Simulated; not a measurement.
# NiH2O2: parallel and opposed starts, part 3 of 3

Wanted: the moments of NiH2O2 and the energy of each order that was tried.

Plane-wave spin-polarised DFT; first run at PBE with U = 4.8 eV on Ni d; each input names its own settings.

So far. Step 9 (Start 8: antiferro q=(0,1/2,0) +−): The run ends antiferromagnetic, with moments up to 1.70 μB, 0.154 meV an atom below the first run in free energy. Step 10 (Order 9, typed as antiferro q=(0,1/2,1/2) +−): The run ends antiferromagnetic, with moments up to 1.70 μB, 0.0587 meV an atom below the first run in free energy.

## (11) Start 10: antiferro q=(1/2,1/2,1/2) +−

Level of this step: PBE with U = 4.8 eV on Ni d; plane-wave spin-polarised DFT, collinear, default PAW files, self-consistent single point.

The same order again, its shells started from the orbital state of the lowest run.

Contents of input.yaml:

```yaml
crystal:
  lattice:
    - [5.4601701356, -3.1533517586, 0.0]
    - [5.4601701356, 0.0, 0.0]
    - [2.6831116133, -1.5766758793, 4.6627837201]
  atoms:
    - { symbol: Ni, position: [0.571086, 0.928914, 0.0], spin: 2.0 }
    - { symbol: Ni, position: [0.071086, 0.928914, 0.0], spin: -2.0 }
    - { symbol: H, position: [0.7675935, 0.278966, 0.571461] }
    - { symbol: H, position: [0.2675935, 0.278966, 0.571461] }
    - { symbol: H, position: [0.8390545, 0.614386, 0.428539] }
    - { symbol: H, position: [0.3390545, 0.614386, 0.428539] }
    - { symbol: O, position: [0.679571, 0.262912, 0.779703] }
    - { symbol: O, position: [0.179571, 0.262912, 0.779703] }
    - { symbol: O, position: [0.959274, 0.598243, 0.220297] }
    - { symbol: O, position: [0.459274, 0.598243, 0.220297] }
magnetization:
  spin_polarized: true
kpoints:
  mp_grid: { grid: [11, 11, 11] }
hamiltonian:
  xc: pbe
  hubbard:
    occupation_matrices:
      a0_more:
        matrix:
          - [0.9977, 0.0, 0.0, 0.0, 0.0]
          - [0.0, 0.9978, 0.0, -0.0004, 0.0]
          - [0.0, 0.0, 0.9978, 0.0, 0.0004]
          - [0.0, -0.0004, 0.0, 0.9974, 0.0]
          - [0.0, 0.0, 0.0004, 0.0, 0.9973]
      a0_less:
        matrix:
          - [0.9959, 0.0004, 0.0, 0.0003, 0.0]
          - [0.0004, 0.4594, 0.0, -0.4073, 0.0]
          - [0.0, 0.0, 0.4573, 0.0, 0.4053]
          - [0.0003, -0.4073, 0.0, 0.6885, 0.0]
          - [0.0, 0.0, 0.4053, 0.0, 0.6926]
    sites:
      - { site: 0, l: d, u_eff: 4.8, starting_ns: [{ spin: up, occupation_matrix: a0_more }, { spin: down, occupation_matrix: a0_less }] }
      - { site: 1, l: d, u_eff: 4.8, starting_ns: [{ spin: up, occupation_matrix: a0_less }, { spin: down, occupation_matrix: a0_more }] }
    projectors: ortho-atomic
scf:
  occupations: { method: fermi_dirac, width: 0.1 }
  lower_state_search: "off"
checkpoint:
  write: ground.run
  compress: false
  write_wavefunctions: false
  write_every: 100000
```

Launch:

```console
$ dft run input.yaml --threads 4 --pin off --max-ram 8192MiB --backend cpu --events-out ev --progress --plain --runs-dir out
```

Numbers of over 12 decimals in the logs are rounded to 6 here.

Output:

```text
[...]
Crystal: 10 atoms, lattice volume = 80.283 Å³
Basis set: ecut = 420 eV, 1563 PW (Γ)
Bands: 44, of which v1, the nominal top of the filled ones, is band 32 counted from 1 (31 counted from 0)
Symmetry: 2 space group operations
[...]
k-points: 366 of 1331 (time reversal used)
[...]
Starting moments: Σ|m| = 4 μB on 2 of 10 sites
[...]
Free energy (F): -14009.469268 eV
[...]
Internal energy: -14009.469268 eV  (E = F + TS)
E sigma→0 (E₀):  -14009.469268 eV
Entropy (-TS):   -0.000000 eV (-0.000 meV/atom)
Fermi energy:    7.734511 eV
[...]
--- Specified on-site occupations, and those of the state reported ---
  electrons in the specified blocks: 16.5634 specified, 16.5662 found
[...]
Occupation matrices written to <dir>
[key lines of the parts left out:]
SCF converged after 14 iterations
Magnetization: 0.0000 μB (32.0000 up, 32.0000 down)
```

Run time: 83 s. Hardware: 4 threads of Arm Neoverse V1, shared host; peak memory 2.2 GiB.

The run ends antiferromagnetic, with moments up to 1.70 μB, 0.0507 meV an atom below the first run in free energy.

It ends on the same state as the earlier run of this order.

## (12) Start 11: ferro +

The same order again, its shells started from the orbital state of the lowest run.

Contents of input.yaml:

```yaml
crystal:
  lattice:
    - [2.7300850678, -1.5766758793, 0.0]
    - [2.7300850678, 1.5766758793, 0.0]
    - [-0.0469734545, 0.0, 4.6627837201]
  atoms:
    - { symbol: Ni, position: [0.071086, 0.928914, 0.0], spin: 2.0 }
    - { symbol: H, position: [0.385614, 0.278966, 0.571461] }
    - { symbol: H, position: [0.721034, 0.614386, 0.428539] }
    - { symbol: O, position: [0.401757, 0.262912, 0.779703] }
    - { symbol: O, position: [0.737088, 0.598243, 0.220297] }
magnetization:
  spin_polarized: true
kpoints:
  mp_grid: { grid: [12, 12, 8] }
hamiltonian:
  xc: pbe
  hubbard:
    occupation_matrices:
      a0_more:
        matrix:
          - [0.9977, 0.0, 0.0, 0.0, 0.0]
          - [0.0, 0.9978, 0.0, -0.0004, 0.0]
          - [0.0, 0.0, 0.9978, 0.0, 0.0004]
          - [0.0, -0.0004, 0.0, 0.9974, 0.0]
          - [0.0, 0.0, 0.0004, 0.0, 0.9973]
      a0_less:
        matrix:
          - [0.9959, 0.0004, 0.0, 0.0003, 0.0]
          - [0.0004, 0.4594, 0.0, -0.4073, 0.0]
          - [0.0, 0.0, 0.4573, 0.0, 0.4053]
          - [0.0003, -0.4073, 0.0, 0.6885, 0.0]
          - [0.0, 0.0, 0.4053, 0.0, 0.6926]
    sites:
      - { site: 0, l: d, u_eff: 4.8, starting_ns: [{ spin: up, occupation_matrix: a0_more }, { spin: down, occupation_matrix: a0_less }] }
    projectors: ortho-atomic
scf:
  occupations: { method: fermi_dirac, width: 0.1 }
  lower_state_search: "off"
checkpoint:
  write: ground.run
  compress: false
  write_wavefunctions: false
  write_every: 100000
```

Output:

```text
[...]
Crystal: 5 atoms, lattice volume = 40.142 Å³
Basis set: ecut = 420 eV, 777 PW (Γ)
Bands: 22, of which v1, the nominal top of the filled ones, is band 16 counted from 1 (15 counted from 0)
Symmetry: 2 space group operations
[...]
k-points: 320 of 1152 (time reversal used)
[...]
Starting moments: Σ|m| = 2 μB on 1 of 5 sites
[...]
Free energy (F): -7004.734380 eV
[...]
Internal energy: -7004.734380 eV  (E = F + TS)
E sigma→0 (E₀):  -7004.734380 eV
Entropy (-TS):   -0.000000 eV (-0.000 meV/atom)
Fermi energy:    7.726854 eV
[...]
--- Specified on-site occupations, and those of the state reported ---
  electrons in the specified blocks: 8.2817 specified, 8.2829 found
[...]
Occupation matrices written to <dir>
[key lines of the parts left out:]
SCF converged after 14 iterations
Magnetization: 2.0000 μB (17.0000 up, 15.0000 down)
```

It took 21 s on 4 threads; peak memory 0.81 GiB.

The run ends ferromagnetic, with moments up to 1.70 μB.

It ends on the same state as the earlier run of this order.

## (13) The states side by side

Lowest of the starts tried; no proof of the ground state. Ranking, by row:

| typed order | final state | order kept | energy over the lowest (meV an atom) | energy (meV a magnetic atom) | largest moment (μB) | net moment (μB a cell) | atoms |
| --- | --- | --- | --- | --- | --- | --- | --- |
| antiferro q=(0,0,1/2) +- | antiferromagnetic | yes | 0 | 0 | 1.703 | 0 | 10 |
| antiferro q=(1/2,1/2,0) +- | antiferromagnetic | yes | 0.112 | 0.558 | 1.702 | 0 | 10 |
| antiferro q=(0,1/2,0) +- | antiferromagnetic | yes | 0.112 | 0.562 | 1.702 | 0 | 10 |
| antiferro q=(0,1/2,1/2) +- | antiferromagnetic | yes | 0.208 | 1.04 | 1.702 | 0 | 10 |
| antiferro q=(1/2,1/2,1/2) +- | antiferromagnetic | yes | 0.216 | 1.08 | 1.702 | 0 | 10 |
| ferro + | ferromagnetic | yes | 0.267 | 1.333 | 1.704 | 2 | 5 |

## (14) Against a Heisenberg model

Couplings from a run on the lowest state (constrained moments), the nearest shells, then any above a tenth of the largest J:

| pair | distance (Å) | mean J (meV) | range within the shell (meV) |
| --- | --- | --- | --- |
| Ni–Ni | 3.15 | 0.143 | 0 |
| Ni–Ni | 4.66 | 0.00503 | 0 |
| Ni–Ni | 5.46 | 0.0142 | 0 |
| Ni–Ni | 5.61 | -0.00307 | 0 |
| Ni–Ni | 5.63 | -0.00511 | 0 |
| Ni–Ni | 5.65 | -0.00206 | 0 |
| Ni–Ni | 6.31 | -0.179 | 0 |
| Ni–Ni | 7.14 | -0.00286 | 0 |
| Ni–Ni | 7.16 | -0.102 | 0 |
| Ni–Ni | 7.22 | -0.0961 | 0 |

With E = −Σ J e·e over ordered pairs, summed pair by pair out to 11.85 Å, the orders cost (meV a magnetic atom):

| typed order | self-consistent | from the couplings |
| --- | --- | --- |
| antiferro q=(0,0,1/2) +- | 0.0 | 0.0 |
| antiferro q=(1/2,1/2,0) +- | 0.6 | 1.7 |
| antiferro q=(0,1/2,0) +- | 0.6 | 1.7 |
| antiferro q=(0,1/2,1/2) +- | 1.0 | 2.1 |
| antiferro q=(1/2,1/2,1/2) +- | 1.1 | 2.1 |
| ferro + | 1.3 | 1.3 |

## (15) Summary of results

```yaml
lowest_state_found: antiferromagnetic (typed antiferro q=(0,0,1/2) +−)
largest_site_moment_in_that_state: 1.70 μB
net_moment_a_cell_in_that_state: 0 μB
next_state: antiferromagnetic, 0.558 meV a magnetic atom higher
```

What this shows: Of the runs that finished, the antiferromagnetic state from the start «antiferro q=(0,0,1/2) +−» lies lowest, with moments up to 1.70 μB, 0.56 meV a magnetic atom below the next, another antiferromagnetic state. The two lowest states lie so close that the mesh, the functional or spin–orbit coupling could swap them. The moments on Ni change by no more than 1 % between the orders, so they keep their size. A coupling run on the lowest state with moments reads a negative rotation (-1.1 meV a cell at q = (0.00, 0.25, -0.25) of its cell, a point of a coarse mesh), so another order, collinear or not, may lie lower; for orders in the ranking the self-consistent energies outweigh this reading. The couplings rank the orders otherwise than the self-consistent runs; why was not tested.

Caveats: The k meshes of the cells are not all equivalent, which blurs small differences. Only 6 distinct end states were reached, which is no proof of the ground state: further patterns and wavevectors are not in the ranking. The cell is a computed entry of a database, at its computed volume; whether it is the phase that this substance takes at low temperature was not checked, so the results belong to this structure alone. The program's own search for lower states was off in the run that this rests on.

[Logs and program files are shortened in this print: banners, set-up blocks, solver, clock and traceback lines can be left out without a mark of their own.]

[Logs are printed without paths, hosts, clocks, repeated set-up lines and the standing remarks that a program may print on its own settings, such as how far it seeks lower states.]

[Hosts, paths, dates, database ids (printed as entryN), source tags and the programs' standing remarks are cut or masked in the printed files.]

[Where a cell is said to come from a database of computed structures, the database is the Materials Project.]
